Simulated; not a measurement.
## CsSnBr3 (Pm-3m): following an unstable mode

Wanted: the energy along a soft mode of CsSnBr3 (Pm-3m) and the structure at the end.

Method: DFT PBEsol, scalar-relativistic, plane waves, PAW; PAW set soft_1.

This is a report of a sequence of runs, with most program output left out.

## Step 1: The starting structure

Symmetry: Pm-3m, No. 221, cubic system. Conventional cell: a = 5.765 Å, b = 5.765 Å, c = 5.765 Å, α = 90.00°, β = 90.00°, γ = 90.00°. Nearest to Cs lie 12 Br at 4.08 Å. Nearest to Sn lie 6 Br at 2.88 Å. Br has 2 Sn at 2.88 Å and 4 Cs at 4.08 Å nearest. Farther neighbours and most contacts between anions are not listed.

Structure file:

```cif
data_structure
_symmetry_space_group_name_H-M 'P 1'
_symmetry_Int_Tables_number 1
_cell_length_a 5.7652
_cell_length_b 5.7652
_cell_length_c 5.7652
_cell_angle_alpha 90.000
_cell_angle_beta 90.000
_cell_angle_gamma 90.000
_cell_volume 191.62
loop_
_atom_site_label
_atom_site_type_symbol
_atom_site_fract_x
_atom_site_fract_y
_atom_site_fract_z
_atom_site_occupancy
Cs1 Cs 0.00000 0.00000 0.00000 1
Sn2 Sn 0.50000 0.50000 0.50000 1
Br3 Br 0.50000 0.00000 0.50000 1
Br4 Br 0.50000 0.50000 0.00000 1
Br5 Br 0.00000 0.50000 0.50000 1
```

## Step 2: Phonons on a q mesh

The cell comes from relaxations at this level that are not shown. Stability and thermal properties need the whole zone. Linear response on a 2×2×2 q mesh gives force constants as far as a supercell of that size would.

File input.yaml:

```yaml
crystal:
  lattice:
    - [5.7651903448, 0.0, 0.0]
    - [0.0, 5.7651903448, 0.0]
    - [0.0, 0.0, 5.7651903448]
  atoms:
    - { symbol: Cs, position: [0.0, 0.0, 0.0] }
    - { symbol: Sn, position: [0.5, 0.5, 0.5] }
    - { symbol: Br, position: [0.5, 0.0, 0.5] }
    - { symbol: Br, position: [0.5, 0.5, 0.0] }
    - { symbol: Br, position: [0.0, 0.5, 0.5] }
kpoints:
  mp_grid: { grid: [6, 6, 6] }
hamiltonian:
  xc: pbesol
  pseudopotentials: { kind: paw, paw: { folder: soft_1 }, xc_functional: pbe }
scf:
  occupations: { method: gaussian, width: 0.02 }
output:
  eigenvalues: true
phonons:
  method: dfpt
  qmesh: [2, 2, 2]
  temperatures: { t_max: 1000, t_step: 50 }
  qpath:
    path:
      - [[0.0, 0.0, 0.0], [0.0, 0.5, 0.0], [0.5, 0.5, 0.0], [0.0, 0.0, 0.0], [0.5, 0.5, 0.5], [0.0, 0.5, 0.0]]
      - [[0.5, 0.5, 0.5], [0.5, 0.5, 0.0]]
    npoints: 10
```

Started as:

```
$ dft run input.yaml --threads 4 --pin off --max-ram 10240MiB --backend cpu --events-out ev --progress --plain --runs-dir out
```

It took 3.9 min on 4 threads of Arm Neoverse V1, shared host; peak memory 1.4 GiB; 15 min of CPU time.

Numbers from this step:

| Property | Result |
| --- | --- |
| gap on the k-mesh | 0.2196 eV |
| volume per atom | 38.32 Å³ |
| sum-rule residual before enforcement | 3.33e-5 eV/Å² |
| lowest frequency on the path | -24.07 cm⁻¹ |
| point group | m-3m |
| highest frequency on the path or at a solved wavevector | 157.6 cm⁻¹ |
| highest optical mode at the zone centre (no LO-TO term) | 67.76 cm⁻¹ |
| lowest optical zone-centre mode | 6.02 cm⁻¹ |
| lowest mode on the q mesh (acoustic modes at Γ apart) | -24.07 cm⁻¹ |

Frequencies (cm⁻¹) solved at each irreducible wavevector; negative means imaginary. Frequencies by wavevector, by row:

```
q in reciprocal lattice units  star  mode 1  mode 2  mode 3  mode 4  mode 13  mode 14  mode 15
                        0 0 0     1       0       0       0       6     67.8     67.8     67.8
                     0 0 -0.5     3    12.9    12.9    18.5    18.5     72.6    125.1    150.7
                  0 -0.5 -0.5     3   -24.1    14.7    16.2    16.2    123.7    137.7    154.6
               -0.5 -0.5 -0.5     1   -24.1   -24.1   -24.1    16.2    137.5    137.5    157.6
```

Interpolated from a 2×2×2 q mesh, with the LO-TO term (at Γ the limit along the path; where Γ stands inside the path, tables give the limit on arrival). Phonon branches along the path, in cm⁻¹:

```
    point  branch 1  branch 2  branch 3  branch 4  branch 12  branch 13  branch 14  branch 15
        Γ         0         0         0         6         38         68         68        150
  halfway        10        10        15        15         70         70         87        153
        X        13        13        18        18         73         73        125        151
  halfway        -5        14        15        25         92        112        124        152
        M       -24        15        16        16        124        124        138        155
  halfway        12        13        19        22         88         91        101        149
        Γ         0         0         0         6         38         68         68        150
  halfway        13        14        14        18         92        104        104        147
        R       -24       -24       -24        16        124        138        138        158
  halfway       -10         6        15        16        106        117        124        152
        X        13        13        18        18         73         73        125        151
jump to R       -24       -24       -24        16        124        138        138        158
  halfway       -24        -7        -7        16        124        124        138        155
        M       -24        15        16        16        124        124        138        155
```

Symmetry leaves 4 wavevectors to solve. The lowest mode among them, the acoustic zeros apart, lies at q = (0, -0.5, -0.5) and is imaginary, 24.1i cm⁻¹, so the energy falls along it.

## Step 3: The mode frozen in, largest atomic shift 0 Å

The mode followed lies at q = (0, -0.5, -0.5) with frequency 24.1i cm⁻¹, the softest among the wavevectors solved. At small amplitude the distorted cell has space group no. 127 by a symmetry search on the positions. The undistorted cell that holds it gives the zero of energy on the same k mesh.

System of this step: CsSnBr3. The structure is cubic, space group Pm-3m (No. 221). Conventional cell: a = 5.765 Å, b = 5.765 Å, c = 5.765 Å, α = 90.00°, β = 90.00°, γ = 90.00°. Cs has 12 Br at 4.08 Å nearest. Sn has 6 Br at 2.88 Å nearest. Nearest to Br lie 2 Sn at 2.88 Å and 4 Cs at 4.08 Å. Nearest to Br lie 2 Sn at 2.88 Å and 4 Cs at 4.08 Å. Farther neighbours and most contacts between anions are not listed.

input.yaml, the sections that differ from step 2:

```yaml
crystal:
  lattice:
    - [-5.7651903448, 0.0, 0.0]
    - [0.0, -5.7651903448, -5.7651903448]
    - [0.0, -5.7651903448, 5.7651903448]
  atoms:
    - { symbol: Cs, position: [1.0, 1.0, 0.0] }
    - { symbol: Cs, position: [1.0, 0.5, 0.5] }
    - { symbol: Sn, position: [0.5, 0.0, 0.5] }
    - { symbol: Sn, position: [0.5, 0.5, 0.0] }
    - { symbol: Br, position: [0.5, 0.25, 0.75] }
    - { symbol: Br, position: [0.5, 0.75, 0.25] }
    - { symbol: Br, position: [0.5, 0.25, 0.25] }
    - { symbol: Br, position: [0.5, 0.75, 0.75] }
    - { symbol: Br, position: [0.0, 0.0, 0.5] }
    - { symbol: Br, position: [0.0, 0.5, 0.0] }
output:
  forces: true
  stress: true
  eigenvalues: true
# kpoints, hamiltonian, scf: as in step 2
# phonons: removed
```

Wall time 17 s (4 threads); peak memory 1.2 GiB.

Numbers from this step:

| Item | Value |
| --- | --- |
| pressure | -0.03792 GPa |
| gap on the k-mesh | 0.2209 eV |
| energy from the undistorted cell | 0 meV/atom |

The run ends at a pressure of -0.04 GPa.

## Step 4: The mode frozen in, largest atomic shift 0.45 Å

The atoms are moved along the unstable eigenvector, the largest shift by 0.45 Å, with the cell fixed.

input.yaml, the sections that differ from step 3:

```yaml
crystal:
  lattice:
    - [-5.7651903448, 0.0, 0.0]
    - [0.0, -5.7651903448, -5.7651903448]
    - [0.0, -5.7651903448, 5.7651903448]
  atoms:
    - { symbol: Cs, position: [1.0, 1.0, 0.0] }
    - { symbol: Cs, position: [1.0, 0.5, 0.5] }
    - { symbol: Sn, position: [0.5, 0.0, 0.5] }
    - { symbol: Sn, position: [0.5, 0.5, 0.0] }
    - { symbol: Br, position: [0.5, 0.2109726676, 0.7890273324] }
    - { symbol: Br, position: [0.5, 0.7890273324, 0.2109726676] }
    - { symbol: Br, position: [0.5, 0.2890273324, 0.2890273324] }
    - { symbol: Br, position: [0.5, 0.7109726676, 0.7109726676] }
    - { symbol: Br, position: [0.0, 0.0, 0.5] }
    - { symbol: Br, position: [0.0, 0.5, 0.0] }
# kpoints, hamiltonian, scf, output: as in step 3
```

Run time: 17 s. Hardware: 4 threads; peak memory 1.2 GiB; 65 s of CPU time.

This step gave:

| Quantity | Value |
| --- | --- |
| pressure | -0.2106 GPa |
| gap on the k-mesh | 0.4628 eV |
| energy from the undistorted cell | -3.162 meV/atom |

The energy, extrapolated to zero smearing, is -3.16 meV/atom against the undistorted cell.

The run ends at a pressure of -0.21 GPa, with forces up to 0.0030 eV/Å.

## Step 5: Energy along the mode, all amplitudes (two of the runs are shown above)

An imaginary frequency means negative curvature, so the energy should fall and then rise again as anharmonic terms take over.

Numbers from this step:

```
depth at the lowest point sampled  : 3.162 meV/atom
largest atomic shift at that point : 0.45 Å
```

The energy from the parent by largest atomic shift:

```
largest atomic shift (Å)  energy from the parent (meV/atom)
                   0.000                                  0
                   0.040                             -0.048
                   0.080                             -0.191
                   0.140                             -0.566
                   0.220                              -1.29
                   0.320                              -2.33
                   0.450                              -3.16
                   0.600                              -1.71
```

Displacement at unit largest shift by atom:

```
atom  x (Å)  y (Å)  z (Å)  size
 Cs1   0.00   0.00   0.00  0.00
 Cs2   0.00   0.00   0.00  0.00
 Sn3   0.00   0.00   0.00  0.00
 Sn4   0.00   0.00   0.00  0.00
 Br5   0.00   0.00   1.00  1.00
 Br6   0.00   0.00  -1.00  1.00
 Br7   0.00  -1.00   0.00  1.00
 Br8   0.00   1.00   0.00  1.00
 Br9   0.00   0.00   0.00  0.00
Br10   0.00   0.00   0.00  0.00
```

The lowest of the steps tried is at 0.45 Å, 3.16 meV/atom below the parent; the bottom of the well need not coincide with a step.

## Step 6: Relaxing from the distorted cell

Starting from the lowest point found, all atoms and the cell are let go, so that strain and other modes of the same symmetry can join in.

Changes to input.yaml since step 4:

```diff
@@ -27 +27,6 @@
   eigenvalues: true
+relax:
+  adjacent_minimum: "off"
+  f_tol: 0.002
+  max_steps: 120
+  cell: { stress_tol: 0.03 }
```

Elapsed: 1.7 min, on 4 threads; peak memory 1.2 GiB; 6.7 min of CPU time.

Step by step:

```
step  energy less that of the first step (eV)  largest force component (eV/Å)  pressure (GPa)  volume (Å³)
   1                                   0.0000                          0.0030           -0.21       383.24
   2                                  -0.0081                          0.0114           -0.09       380.84
   3                                  -0.0125                          0.0180            0.02       378.47
   4                                  -0.0146                          0.0093            0.04       377.48
   5                                  -0.0150                          0.0018           -0.01       377.90
   6                                  -0.0151                          0.0005            0.00       377.53
  7*                                  -0.0148                          0.0005            0.00       377.53
```

Relaxation steps marked * repeat the geometry before them on a plane-wave basis chosen anew for their cell, so energy and pressure can jump there.

Forces are held to the 16 operations that the run works with; a distortion that breaks them can't arise in this run.

```
     cell as run  before  after  change
           a (Å)   5.765  5.822  +1.0 %
           b (Å)   8.153  8.053  -1.2 %
           c (Å)   8.153  8.053  -1.2 %
volume (Å³/atom)   38.32  37.75  -1.5 %
```

The atoms that moved most (Å, as changes of fractional coordinates times the final cell):

```
atom     dx      dy      dz  length
 Br8  0.000   0.109   0.000   0.109
 Br7  0.000  -0.109   0.000   0.109
 Br6  0.000   0.000  -0.109   0.109
 Br5  0.000   0.000   0.109   0.109
```

Final coordinates:

```cif
data_structure
_symmetry_space_group_name_H-M 'P 1'
_symmetry_Int_Tables_number 1
_cell_length_a 5.8215
_cell_length_b 8.0530
_cell_length_c 8.0530
_cell_angle_alpha 90.000
_cell_angle_beta 90.000
_cell_angle_gamma 90.000
_cell_volume 377.53
loop_
_atom_site_label
_atom_site_type_symbol
_atom_site_fract_x
_atom_site_fract_y
_atom_site_fract_z
_atom_site_occupancy
Cs1 Cs 0.00000 0.00000 0.00000 1
Cs2 Cs 0.00000 0.50000 0.50000 1
Sn3 Sn 0.50000 0.00000 0.50000 1
Sn4 Sn 0.50000 0.50000 0.00000 1
Br5 Br 0.50000 0.20140 0.79860 1
Br6 Br 0.50000 0.79860 0.20140 1
Br7 Br 0.50000 0.29860 0.29860 1
Br8 Br 0.50000 0.70140 0.70140 1
Br9 Br 0.00000 0.00000 0.50000 1
Br10 Br 0.00000 0.50000 0.00000 1
```

This step gave:

| Item | Value |
| --- | --- |
| pressure | 0.004407 GPa |
| gap on the k-mesh | 0.4121 eV |
| volume per atom | 37.75 Å³ |

The distorted start has space group P4/mbm; the relaxation ends in P4/mbm.

## Step 7: The new phase in its own primitive cell

The relaxed structure is symmetrised, reduced to its primitive cell and relaxed tightly, as its phonons need.

File input.yaml:

```yaml
crystal:
  lattice:
    - [8.0530494448, 0.0, 0.0]
    - [0.0, 8.0530494448, 0.0]
    - [0.0, 0.0, 5.8215176432]
  atoms:
    - { symbol: Cs, position: [0.0, 0.5, 0.0] }
    - { symbol: Cs, position: [0.5, 0.0, 0.0] }
    - { symbol: Sn, position: [0.0, 0.0, 0.5] }
    - { symbol: Sn, position: [0.5, 0.5, 0.5] }
    - { symbol: Br, position: [0.2014020194, 0.2985979806, 0.5] }
    - { symbol: Br, position: [0.7985979806, 0.7014020194, 0.5] }
    - { symbol: Br, position: [0.2985979806, 0.7985979806, 0.5] }
    - { symbol: Br, position: [0.7014020194, 0.2014020194, 0.5] }
    - { symbol: Br, position: [0.0, 0.0, 0.0] }
    - { symbol: Br, position: [0.5, 0.5, 0.0] }
kpoints:
  mp_grid: { grid: [6, 6, 6] }
hamiltonian:
  xc: pbesol
  pseudopotentials: { kind: paw, paw: { folder: soft_1 }, xc_functional: pbe }
scf:
  occupations: { method: fixed }
output:
  forces: true
  stress: true
  eigenvalues: true
relax:
  adjacent_minimum: "off"
  f_tol: 0.001
  max_steps: 60
  cell: { stress_tol: 0.01 }
```

The job ended after 47 s (4 threads; peak memory 1.2 GiB).

Little changed from the start: no atom moved by 0.005 Å and no cell edge by 0.1 %.

This step gave:

* pressure: 0.001525 GPa
* volume per atom: 37.76 Å³
* direct gap on mesh: 0.4121 eV

The largest force component left is 0.26 meV/Å and the pressure is 0.002 GPa, within the tolerances set. The cell now holds 37.76 Å³/atom.

(Part 1 of 2 ends here.)

[Logs are printed without paths, hosts, clocks, repeated set-up lines and the standing remarks that a program may print on its own settings, such as how far it seeks lower states.]

[Hosts, paths, dates, database ids (printed as entryN), source tags and the programs' standing remarks are cut or masked in the printed files.]
